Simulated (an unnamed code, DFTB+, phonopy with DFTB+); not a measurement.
# Sr2H3I (P-3m1): cheap methods against DFT phonons, part 2 of 4

Aim: how near do cheap force models come to DFT for the phonons of Sr2H3I (P-3m1)?

unnamed code; DFT PBEsol, scalar-relativistic, plane waves, PAW (first level; the others are named where they enter).

So far. Step 2 (A first look): A gap of 1.9 eV opens on this mesh, so the crystal is taken as an insulator; the start stands at -1.7 GPa. Step 4 (Tight relaxation): The pressure is down to 0.005 GPa, small enough for phonons.

**5. Linear response in the unnamed code**

Linear response needs no supercell and no finite shift, so it serves as the reference. The response to a field is asked too, for the Born charges and infrared strengths. Its interpolated bands hold the LO-TO term, so only solved modes are compared with the displaced cells.

File input.yaml:

```yaml
crystal:
  lattice:
    - [4.1741098533, -2.8e-09, 0.0]
    - [-2.0870549242, 3.6148851726, 0.0]
    - [0.0, 0.0, 7.522932956]
  atoms:
    - { symbol: Sr, position: [0.6666666667, 0.3333333333, 0.6800831794] }
    - { symbol: Sr, position: [0.3333333333, 0.6666666667, 0.3199168206] }
    - { symbol: H, position: [0.0, 0.0, 0.5] }
    - { symbol: H, position: [0.6666666667, 0.3333333333, 0.3558027456] }
    - { symbol: H, position: [0.3333333333, 0.6666666667, 0.6441972544] }
    - { symbol: I, position: [0.0, 0.0, 0.0] }
kpoints:
  mp_grid: { grid: [6, 6, 4] }
hamiltonian:
  xc: pbesol
scf:
  occupations: { method: fixed }
output:
  eigenvalues: true
phonons:
  method: dfpt
  dielectric: true
  rigid_motions: translations
  qmesh: [2, 2, 2]
  temperatures: { t_max: 1000, t_step: 50 }
  qpath:
    path:
      - [[0.0, 0.0, 0.0], [0.5, 0.0, 0.0], [0.33333333, 0.33333333, 0.0], [0.0, 0.0, 0.0], [0.0, 0.0, 0.5], [0.5, 0.0, 0.5], [0.33333333, 0.33333333, 0.5], [0.0, 0.0, 0.5]]
      - [[0.5, 0.0, 0.5], [0.5, 0.0, 0.0]]
      - [[0.33333333, 0.33333333, 0.5], [0.33333333, 0.33333333, 0.0]]
    npoints: 12
```

The run is started by

```bash
dft run input.yaml --threads 2 --pin off --max-ram 5120MiB --backend cpu --events-out ev --progress --plain --runs-dir out
```

Numbers of over 12 decimals in the logs are rounded to 6 here.

Output:

```text
Warning: phonons: the dynamical matrix that this run interpolates holds no multipole term above the dipole-dipole one, and a site of this crystal is no centre of inversion, so its interpolated transverse optical and acoustic branches and sound speeds can stay off near Gamma, and the density of states and the thermodynamics with them. What a run solves at a wave vector of phonons.qpoints, Gamma apart, where the deck admits one, is free of this, and under fd what a larger phonons.supercell samples
[...]
Crystal: 6 atoms, lattice volume = 113.513 Å³
Basis set: ecut = 420 eV, 2215 PW (Γ), exchange–correlation on 60×60×108 points (8 copies of the dense FFT grid, shifted against one another)
Bands: 26, of which v1, the nominal top of the filled ones, is band 20 counted from 1 (19 counted from 0)
Symmetry: 12 space group operations
k-points: 47 of 144 (irreducible under 2 space group operations, time reversal used)
[...]
SCF iter   1: F=—  HF=-14469.034194 eV  |F-HF|=—  |Δ(HF+E_count)|=         —  Δρ=5.95e-3  dr2=3.63e-2  ethr=1.77e-3  ⟨swp⟩=6.5  Hψ=5714  notcnv=0  defer=160
[...]
SCF iter   8: F=-14469.024806 eV  HF=-14469.024806 eV  |F-HF|=3.64e-12  |Δ(HF+E_count)|=  1.56e-10  Δρ=1.19e-7  dr2=1.89e-11  ethr=1.00e-12  ⟨swp⟩=19.7  Hψ=11227  notcnv=0
SCF 1 converged in 8 iterations: F = -14469.024806 eV  dr2 = 1.89e-11
[...]
DFPT response loops at Γ: preconditioner auto → Resta (q_TF=auto, 2.293 Å⁻¹)  ε∞=5.6 (no band partly filled); β = 1.00, the filter's whole step (`scf.mixing.beta` (0.50) is not read by the response loops at its default; to damp them type it under 1.00, their step now; it binds the ground state too); Broyden in place of MSR1
── the response to a field inside a basis, on 8×8×4 k-points: an SCF that follows is theirs, and a resumed run solves both again ──
Bands: 21, of which v1, the nominal top of the filled ones, is band 20 counted from 1 (19 counted from 0)
k-points: 72 of 256 (irreducible under 4 space group operations)
[...]
Eigensolver: Dense (72 Hₖ)
SCF iter   1: F=—  HF=-14469.019161 eV  |F-HF|=—  |Δ(HF+E_count)|=         —  Δρ=1.27e-4  dr2=4.57e-6  ethr=1.00e-1
[...]
SCF iter   3: F=-14469.019168 eV  HF=-14469.019168 eV  |F-HF|=5.92e-9  |Δ(HF+E_count)|=   2.10e-6  Δρ=3.80e-6  dr2=1.13e-8  ethr=3.43e-9
SCF 1 converged in 3 iterations: F = -14469.019168 eV  dr2 = 1.13e-8
[...]
WARN: field response: ε∞ stands inside a basis, on 8×8×4 points; the force constants stand on the 6×6×4 k-mesh, whose period is 11.50 times the interband length at k = (0.0000, 0.0000, -0.5000), direct gap 2.506 eV, under 14: take them and everything formed from them as unconverged, and compare with a denser kpoints.mp_grid
NSCF: frozen V_eff on 24 k-points
[...]
DFPT response loops at q = (0, 0, -0.5) (fractional): preconditioner auto → Resta (q_TF=auto, 2.293 Å⁻¹)  ε∞=5.6 (no band partly filled); β = 1.00, the filter's whole step (`scf.mixing.beta` (0.50) is not read by the response loops at its default; to damp them type it under 1.00, their step now; it binds the ground state too); Broyden in place of MSR1
[...]
SCF converged after 8 iterations
Free energy (F): -14469.024806 eV
[...]
Internal energy: -14469.024806 eV  (E = F + TS)
E sigma→0 (E₀):  -14469.024806 eV
Fermi energy:    7.750495 eV
[...]
--- Band table (eV; the first three rows and the last of 47) ---
  k-point 0: bands = [... 16 lower, 5.2123, 5.2123, 5.2170, 7.6365, 10.3715, 10.5087, 10.5087, 10.6012, ... 2 higher]
  k-point 1: bands = [... 16 lower, 5.0291, 5.2030, 5.2030, 7.6882, 10.3627, 10.3627, 10.3722, 10.8611, ... 2 higher]
  k-point 2: bands = [... 16 lower, 4.6119, 5.1938, 5.1938, 7.7505, 10.2566, 10.2666, 10.2666, 11.2125, ... 2 higher]
  k-point 46: bands = [... 16 lower, 4.1397, 4.6284, 5.0349, 5.1623, 10.1938, 10.4976, 10.7906, 11.6134, ... 2 higher]
--- Phonons (Γ-DFPT): 8 representative perturbations + reference, on 47 of 144 k-points (Σ response iterations 25) ---
  k mesh reduced under 2 symmetry operations, with k and −k counted as one. Each operation leaves every solved perturbation unchanged. A smaller set is not considered because the run solves the response to a homogeneous field
  ASR residual: 1.489e-4 → 0.000e0 eV/Å²; symmetrization residual: 7.345e-7 eV/Å²
  ASR residual per site (eV/Å²): 1.49e-4 1.49e-4 6.49e-5 2.69e-5 2.69e-5 9.00e-5
  Γ frequencies (cm⁻¹): 0.00 0.00 0.00 76.37 76.37 96.46 96.46 107.19 167.97 490.30 490.30 634.13 792.34 794.93 919.81 919.81 953.16 953.16
  ε∞ (high-frequency dielectric tensor):
        4.962611     0.000000     0.000000
        0.000000     4.962611    -0.000000
        0.000000    -0.000000     4.672469
  ε⁰ (static dielectric tensor: ions relaxed, cell fixed):
       12.504222    -0.000000     0.000000
       -0.000000    12.504222     0.000000
        0.000000     0.000000     8.903686
  ε⁰ − ε∞ (ionic part):
        7.541611    -0.000000     0.000000
       -0.000000     7.541611     0.000000
        0.000000     0.000000     4.231217
  softest optical mode at Γ: 76.37 cm⁻¹; the repairs (sum rule, projections) moved no ω² at Γ by more than (4.59 cm⁻¹)²
  Born effective charges Z* (e; rows j = field, columns β = displacement):
    site 0:
         2.23879    0.00000    0.00000
         0.00000    2.23879   -0.00000
         0.00000   -0.00000    2.14447
    site 1:
         2.23879    0.00000    0.00000
         0.00000    2.23879   -0.00000
         0.00000   -0.00000    2.14447
    site 2:
        -1.26271   -0.00000   -0.00000
        -0.00000   -1.26271    0.00000
        -0.00000    0.00000   -0.97078
    site 3:
        -1.07790   -0.00000   -0.00000
        -0.00000   -1.07790    0.00000
        -0.00000    0.00000   -0.95859
    site 4:
        -1.07790   -0.00000   -0.00000
        -0.00000   -1.07790    0.00000
        -0.00000    0.00000   -0.95859
    site 5:
        -1.05906   -0.00000   -0.00000
        -0.00000   -1.05906    0.00000
        -0.00000    0.00000   -1.40099
  Z* charge neutrality: 1.629e-3 e pre-enforcement
  solved inside a basis spanned on kpoints, on 8×8×4 k-points, its susceptibility summed on 14×14×6: ε∞ is read to err by 1.3e-2, Z* by 1.8e-2 e (field_mesh: kpoints solves on kpoints); Z* is corrected for what the basis lacks
  optical modes at Γ without the LO–TO term, one row a degenerate level:
      ω (cm⁻¹)  modes    IR ((D/Å)²/amu)
         76.37      2             0.9336
         96.46      2             0.0000
        107.19      1             1.2265
        167.97      1             0.0000
        490.30      2           143.8469
        634.13      1            16.3584
        792.34      1            48.8259
        794.93      1             0.0000
        919.81      2             0.0000
        953.16      2            40.2625
  optical modes at Γ + LO–TO along q̂ = [1.0000, 0.0000, 0.0000]:
      ω (cm⁻¹)  modes    IR ((D/Å)²/amu)
         76.37      1             0.4668
         81.35      1             0.0921
         96.46      2             0.0000
[...]
optical modes at Γ + LO–TO along q̂ = [0.0000, 1.0000, 0.0000]:
      ω (cm⁻¹)  modes    IR ((D/Å)²/amu)
[...]
953.16      1            20.1312
       1012.68      1            43.9402
  optical modes at Γ + LO–TO along q̂ = [0.0000, 0.0000, 1.0000]:
      ω (cm⁻¹)  modes    IR ((D/Å)²/amu)
         76.37      2             0.9336
         96.46      2             0.0000
        121.66      1             0.5512
        167.97      1             0.0000
        490.30      2           143.8469
        659.48      1             3.7399
        794.93      1             0.0000
        919.81      2             0.0000
        926.69      1            62.1197
        953.16      2            40.2625
--- Phonons (arbitrary-q DFPT): 4 irreducible q on the 2×2×2 mesh ---
  q = [0.0000, 0.0000, 0.0000] (star 1, of the zone-centre solve; hermiticity 2.31e-7, symmetrization 2.53e-8): -0.00 -0.00 0.00 76.37 76.37 96.46 96.46 107.19 167.97 490.30 490.30 634.13 792.34 794.93 919.81 919.81 953.16 953.16
  q = [0.0000, 0.0000, -0.5000] (star 1, 8 solved perturbations in 284 linear systems a pass and spin channel, the states on 47 of 144 k-point pairs; hermiticity 2.96e-7, symmetrization 1.48e-7): 47.10 47.10 50.77 50.77 78.00 82.34 101.93 101.93 173.85 491.50 491.50 661.31 794.77 917.30 917.30 927.61 954.56 954.56
  q = [0.0000, -0.5000, 0.0000] (star 3, 12 solved perturbations on 47 of 144 k-point pairs; hermiticity 6.96e-7, symmetrization 1.81e-8): 61.56 74.27 77.99 85.20 101.46 104.60 109.96 130.09 168.63 496.44 531.85 597.99 778.16 818.80 910.58 945.14 985.81 990.56
[...]
sum rule: each row above includes the acoustic sum rule's correction from the zone centre's row sums; it moved no ω² by more than (4.19 cm⁻¹)²
  mesh force constants: q→R imaginary residual 9.89e-18; ASR residual 1.489e-4 → 0.000e0 eV/Å²; symmetrization residual 4.441e-15 eV/Å²
  interpolated dispersion: 112 rows × 18 modes
  density of states and harmonic sums: on the 18×18×8 q-mesh, interpolated from the force constants of a 2×2×2 supercell (with the dipole–dipole term)
  largest difference from the sums on the solved wave vectors: F 8.23e-2 eV, S 1.15e-4 and C_V 3.16e-5 eV/K
  zero-point energy: 0.493583 eV/cell   skipped modes (ω ≤ 0): 3   left out of the sums: 6.43e-5 of the cell's modes: C_V's classical limit lies that fraction below 3 k_B per atom; for a crystal, a wire or a layer, F and S can be off by more, and a phonons.interpolated_qmesh denser along its periods is the remedy for the sampling
```

Run time: 4.6 min. Hardware: 2 threads of AMD EPYC 7R43, shared host; peak memory 0.97 GiB.

Worked out from the results:

```yaml
sum_rule_residual_before_enforcement: 1.49e-4 eV/Å²
miss_of_the_charge_sum_rule: 0.001629 e
estimated_error_of_the_dielectric_tensor: 0.01326
estimated_error_of_the_born_charges: 0.01795 e
lowest_frequency_on_the_path: 0 cm⁻¹
share_of_modes_beyond_3i_cm_minus1_on_the_dense_interpolated_mesh: 0
mean_frequency: 442.4 cm⁻¹
debye_temperature_second_moment: 1070 K
logarithmic_mean_frequency: 263.7 cm⁻¹
highest_optical_zone_centre_mode_no_lo_to_term: 953.2 cm⁻¹
lowest_optical_zone_centre_mode: 76.37 cm⁻¹
mean_high_frequency_dielectric_constant: 4.866
largest_born_charge_in_size_third_of_the_trace: 2.207 e
mean_static_dielectric_constant: 11.30
```

Frequencies (cm⁻¹) at each irreducible wavevector; negative means imaginary. Frequencies by wavevector:

```csv
q (fractions),star,mode 1,mode 2,mode 3,mode 4,mode 16,mode 17,mode 18
0 0 0,1,0,0,0,76.37,919.8,953.2,953.2
0 0 -0.5,1,47.1,47.1,50.77,50.77,927.6,954.6,954.6
0 -0.5 0,3,61.56,74.27,77.99,85.2,945.1,985.8,990.6
0 -0.5 -0.5,3,58.95,66.18,80.71,90.09,945.6,980.8,995.3
```

No LO-TO term; unit eigenvectors of the mass-weighted matrix. Modes at Γ, with each element's share of the kinetic energy:

```csv
mode,frequency (cm⁻¹),Sr %,H %,I %
1,0.0,57,1,42
2,0.0,57,1,42
3,0.0,57,1,42
4,76.4,41,1,58
5,76.4,41,1,58
6,96.5,100,0,0
7,96.5,100,0,0
8,107.2,41,0,58
9,168.0,100,0,0
10,490.3,1,99,0
11,490.3,1,99,0
12,634.1,0,100,0
13,792.3,1,99,0
14,794.9,0,100,0
15,919.8,0,100,0
16,919.8,0,100,0
17,953.2,0,100,0
18,953.2,0,100,0
```

Displacements in mode 5 (76.4 cm⁻¹), the largest set to 1:
```
Sr1  0.66 -0.71  0.00
Sr2  0.66 -0.71  0.00
H3   0.56 -0.61  0.00
H4   0.60 -0.65  0.00
H5   0.60 -0.65  0.00
I6  -0.92  1.00  0.00
```

Displacements in mode 17 (953.2 cm⁻¹), the largest set to 1:
```
Sr1 -0.01  0.00  0.00
Sr2 -0.01  0.00  0.00
H3  -0.59  0.00  0.00
H4   1.00  0.00  0.00
H5   1.00  0.00  0.00
I6   0.00  0.00  0.00
```

Transverse modes. Infrared lines, with heights relative to the strongest:

| position (cm⁻¹) | label | IR intensity ((D/Å)²/amu), degenerate modes summed, relative |
| --- | --- | --- |
| 76 | Eu | 0.6 |
| 96 | Eg | 0.0 |
| 107 | A2u | 0.9 |
| 168 | A1g | 0.0 |
| 490 | Eu | 100 |
| 634 | A2u | 11 |
| 792 | A2u | 34 |
| 795 | A1g | 0.0 |
| 920 | Eg | 0.0 |
| 953 | Eu | 28 |

The lowest mode on the 2×2×2 mesh, acoustic ones at Γ apart, lies at 47 cm⁻¹.

**6. Atoms to rest in the given cell, DFTB+ GFN1-xTB**

The cell is kept, and the atoms are brought to rest at this level, so that the force constants belong to its own geometry. Extended tight binding keeps a minimal basis and fitted matrix elements, to save cost against DFT; its parameters were fitted to molecules.

This step: GFN1-xTB tight binding, periodic (DFTB+ 25.1).

File relax.py:

```python
import os
import numpy as np
from ase.io import read, write
from ase.units import Rydberg
from ase.calculators.dftb import Dftb
from ase.constraints import FixSymmetry
from ase.optimize import BFGS

def calculator(label):
    return Dftb(label=label, directory=label, kpts={'size': (6, 6, 4), 'gamma': True}, Hamiltonian_='xTB', Hamiltonian_Method='GFN1-xTB', Hamiltonian_SCCTolerance=1e-8, Hamiltonian_MaxSCCIterations=200, Hamiltonian_Filling='Fermi { Temperature [K] = 300 }', Hamiltonian_Mixer='Broyden { MixingParameter = 0.1 }')

atoms = read('POSCAR')
atoms.set_constraint(FixSymmetry(atoms))
atoms.calc = calculator('relax')
opt = BFGS(atoms, trajectory='relax.traj')
if not opt.run(fmax=0.002, steps=60):
    raise RuntimeError('relaxation not converged')
print('cell', atoms.cell.cellpar().round(4), 'volume per atom', round(atoms.get_volume() / len(atoms), 4))
atoms.set_constraint()
if not os.environ.get('OMPI_COMM_WORLD_RANK', '0').strip('0'):
    write('POSCAR_relaxed', atoms, format='vasp', direct=True, parallel=False)
```

File POSCAR:

```
Sr H  I 
 1.0000000000000000
     4.1741098533476517   -0.0000000028140691   -0.0000000000000000
    -2.0870549242367704    3.6148851725930387   -0.0000000000000000
    -0.0000000000000000   -0.0000000000000000    7.5229329559584484
 Sr  H   I  
   2   3   1
Direct
  0.6666666666666666  0.3333333333333333  0.6800831794119524
  0.3333333333333333  0.6666666666666666  0.3199168205880474
 -0.0000000000000000  0.0000000000000000  0.5000000000000000
  0.6666666666666666  0.3333333333333333  0.3558027456353153
  0.3333333333333333  0.6666666666666666  0.6441972543646848
 -0.0000000000000000 -0.0000000000000000  0.0000000000000000
```

The run is started by

```bash
OMP_NUM_THREADS=2 python relax.py
```

Output:

```text
[clock times left out]
Step          Energy          fmax
BFGS:    0     -188.035635        0.300878
BFGS:    1     -188.038380        0.285506
BFGS:    2     -188.060101        0.038187
BFGS:    3     -188.060386        0.004759
BFGS:    4     -188.060389        0.003666
BFGS:    5     -188.060390        0.002901
BFGS:    6     -188.060391        0.000504
cell [  4.1741   4.1741   7.5229  90.      90.     120.    ] volume per atom 18.9188
```

Relaxation path:

```
step  energy less that of the first step (eV)  largest force (eV/Å)
   1                                   0.0000                0.3009
   2                                  -0.0027                0.2855
   3                                  -0.0245                0.0382
   4                                  -0.0248                0.0048
   5                                  -0.0248                0.0037
   6                                  -0.0248                0.0029
   7                                  -0.0248                0.0005
```

The atoms that moved most (Å):

| atom | dx | dy | dz | length |
| --- | --- | --- | --- | --- |
| H4 | 0.000 | 0.000 | -0.073 | 0.073 |
| H5 | 0.000 | 0.000 | 0.073 | 0.073 |
| Sr2 | 0.000 | 0.000 | 0.022 | 0.022 |
| Sr1 | 0.000 | 0.000 | -0.022 | 0.022 |

Final coordinates:

```
Sr H I
1.0
     4.17411    0.00000    0.00000
    -2.08705    3.61489    0.00000
     0.00000    0.00000    7.52293
Sr H I
2 3 1
Cartesian
  2.0871 1.2050 5.0944
  0.0000 2.4099 2.4285
  0.0000 0.0000 3.7615
  2.0871 1.2050 2.6035
  0.0000 2.4099 4.9195
  0.0000 0.0000 0.0000
```

The free energy falls by 4.1 meV an atom, and the optimiser's largest gradient ends at 5.0e-4 eV/Å.

**7. Displaced cells, DFTB+ GFN1-xTB**

Moving one atom of a 2×2×2 supercell by 0.02 Å and reading all forces gives a row of force constants; symmetry keeps the number of cells small.

File forces.py:

```python
import os
import numpy as np
from ase.io import read, write
from ase.units import Rydberg
from ase.calculators.dftb import Dftb
from glob import glob

def calculator(label):
    return Dftb(label=label, directory=label, kpts={'size': (3, 3, 2), 'gamma': True}, Hamiltonian_='xTB', Hamiltonian_Method='GFN1-xTB', Hamiltonian_SCCTolerance=1e-8, Hamiltonian_MaxSCCIterations=200, Hamiltonian_Filling='Fermi { Temperature [K] = 300 }', Hamiltonian_Mixer='Broyden { MixingParameter = 0.1 }')

forces = []
for name in sorted(glob('POSCAR-*')):
    atoms = read(name, format='vasp')
    atoms.calc = calculator(name.replace('POSCAR', 'disp'))
    forces.append(atoms.get_forces())
    print(name, 'energy', round(atoms.get_potential_energy(), 6), 'eV  largest force', round(float(abs(forces[-1]).max()), 5), 'eV/A', flush=True)
np.save('forces.npy', np.array(forces))
```

File POSCAR:

```
Sr H  I 
 1.0000000000000000
     4.1741098933095948    0.0000000000000000    0.0000000000000000
    -2.0870549216547971    3.6148852202278183    0.0000000000000000
     0.0000000000000000    0.0000000000000000    7.5229329999999992
 Sr  H   I  
   2   3   1
Direct
  0.6666666666666666  0.3333333333333333  0.6771852000000000
  0.3333333333333333  0.6666666666666666  0.3228148000000000
  0.0000000000000000  0.0000000000000000  0.5000000000000000
  0.6666666666666666  0.3333333333333333  0.3460717000000000
  0.3333333333333333  0.6666666666666666  0.6539283000000001
  0.0000000000000000  0.0000000000000000  0.0000000000000000
```

File displace.py:

```python
import phonopy
from phonopy.interface.calculator import read_crystal_structure, write_supercells_with_displacements
cell, info = read_crystal_structure('POSCAR', interface_mode='vasp')
ph = phonopy.Phonopy(cell, supercell_matrix=[2, 2, 2], primitive_matrix='P')
ph.generate_displacements(distance=0.02)
write_supercells_with_displacements('vasp', ph.supercell, ph.supercells_with_displacements)
ph.save('phonopy_disp.yaml')
print(len(ph.supercells_with_displacements), 'displaced supercells of', len(ph.supercell), 'atoms')
```

The run is started by

```bash
python displace.py
OMP_NUM_THREADS=2 python forces.py
```

Output:

```text
POSCAR-001 energy -1504.481681 eV  largest force 0.11221 eV/A
POSCAR-002 energy -1504.481678 eV  largest force 0.11367 eV/A
POSCAR-003 energy -1504.482985 eV  largest force 0.02714 eV/A
POSCAR-004 energy -1504.482241 eV  largest force 0.09111 eV/A
POSCAR-005 energy -1504.4822 eV  largest force 0.09268 eV/A
POSCAR-006 energy -1504.482383 eV  largest force 0.06892 eV/A
```

The largest force components lie between 0.027 and 0.11 eV/Å.

(Continued in part 3 of 4.)

[Host names and launcher messages were left out of these logs when they were recorded.]

[Logs are printed without paths, hosts, clocks, repeated set-up lines and the standing remarks that a program may print on its own settings, such as how far it seeks lower states.]

[Hosts, paths, dates, database ids (printed as entryN), source tags and the programs' standing remarks are cut or masked in the printed files.]
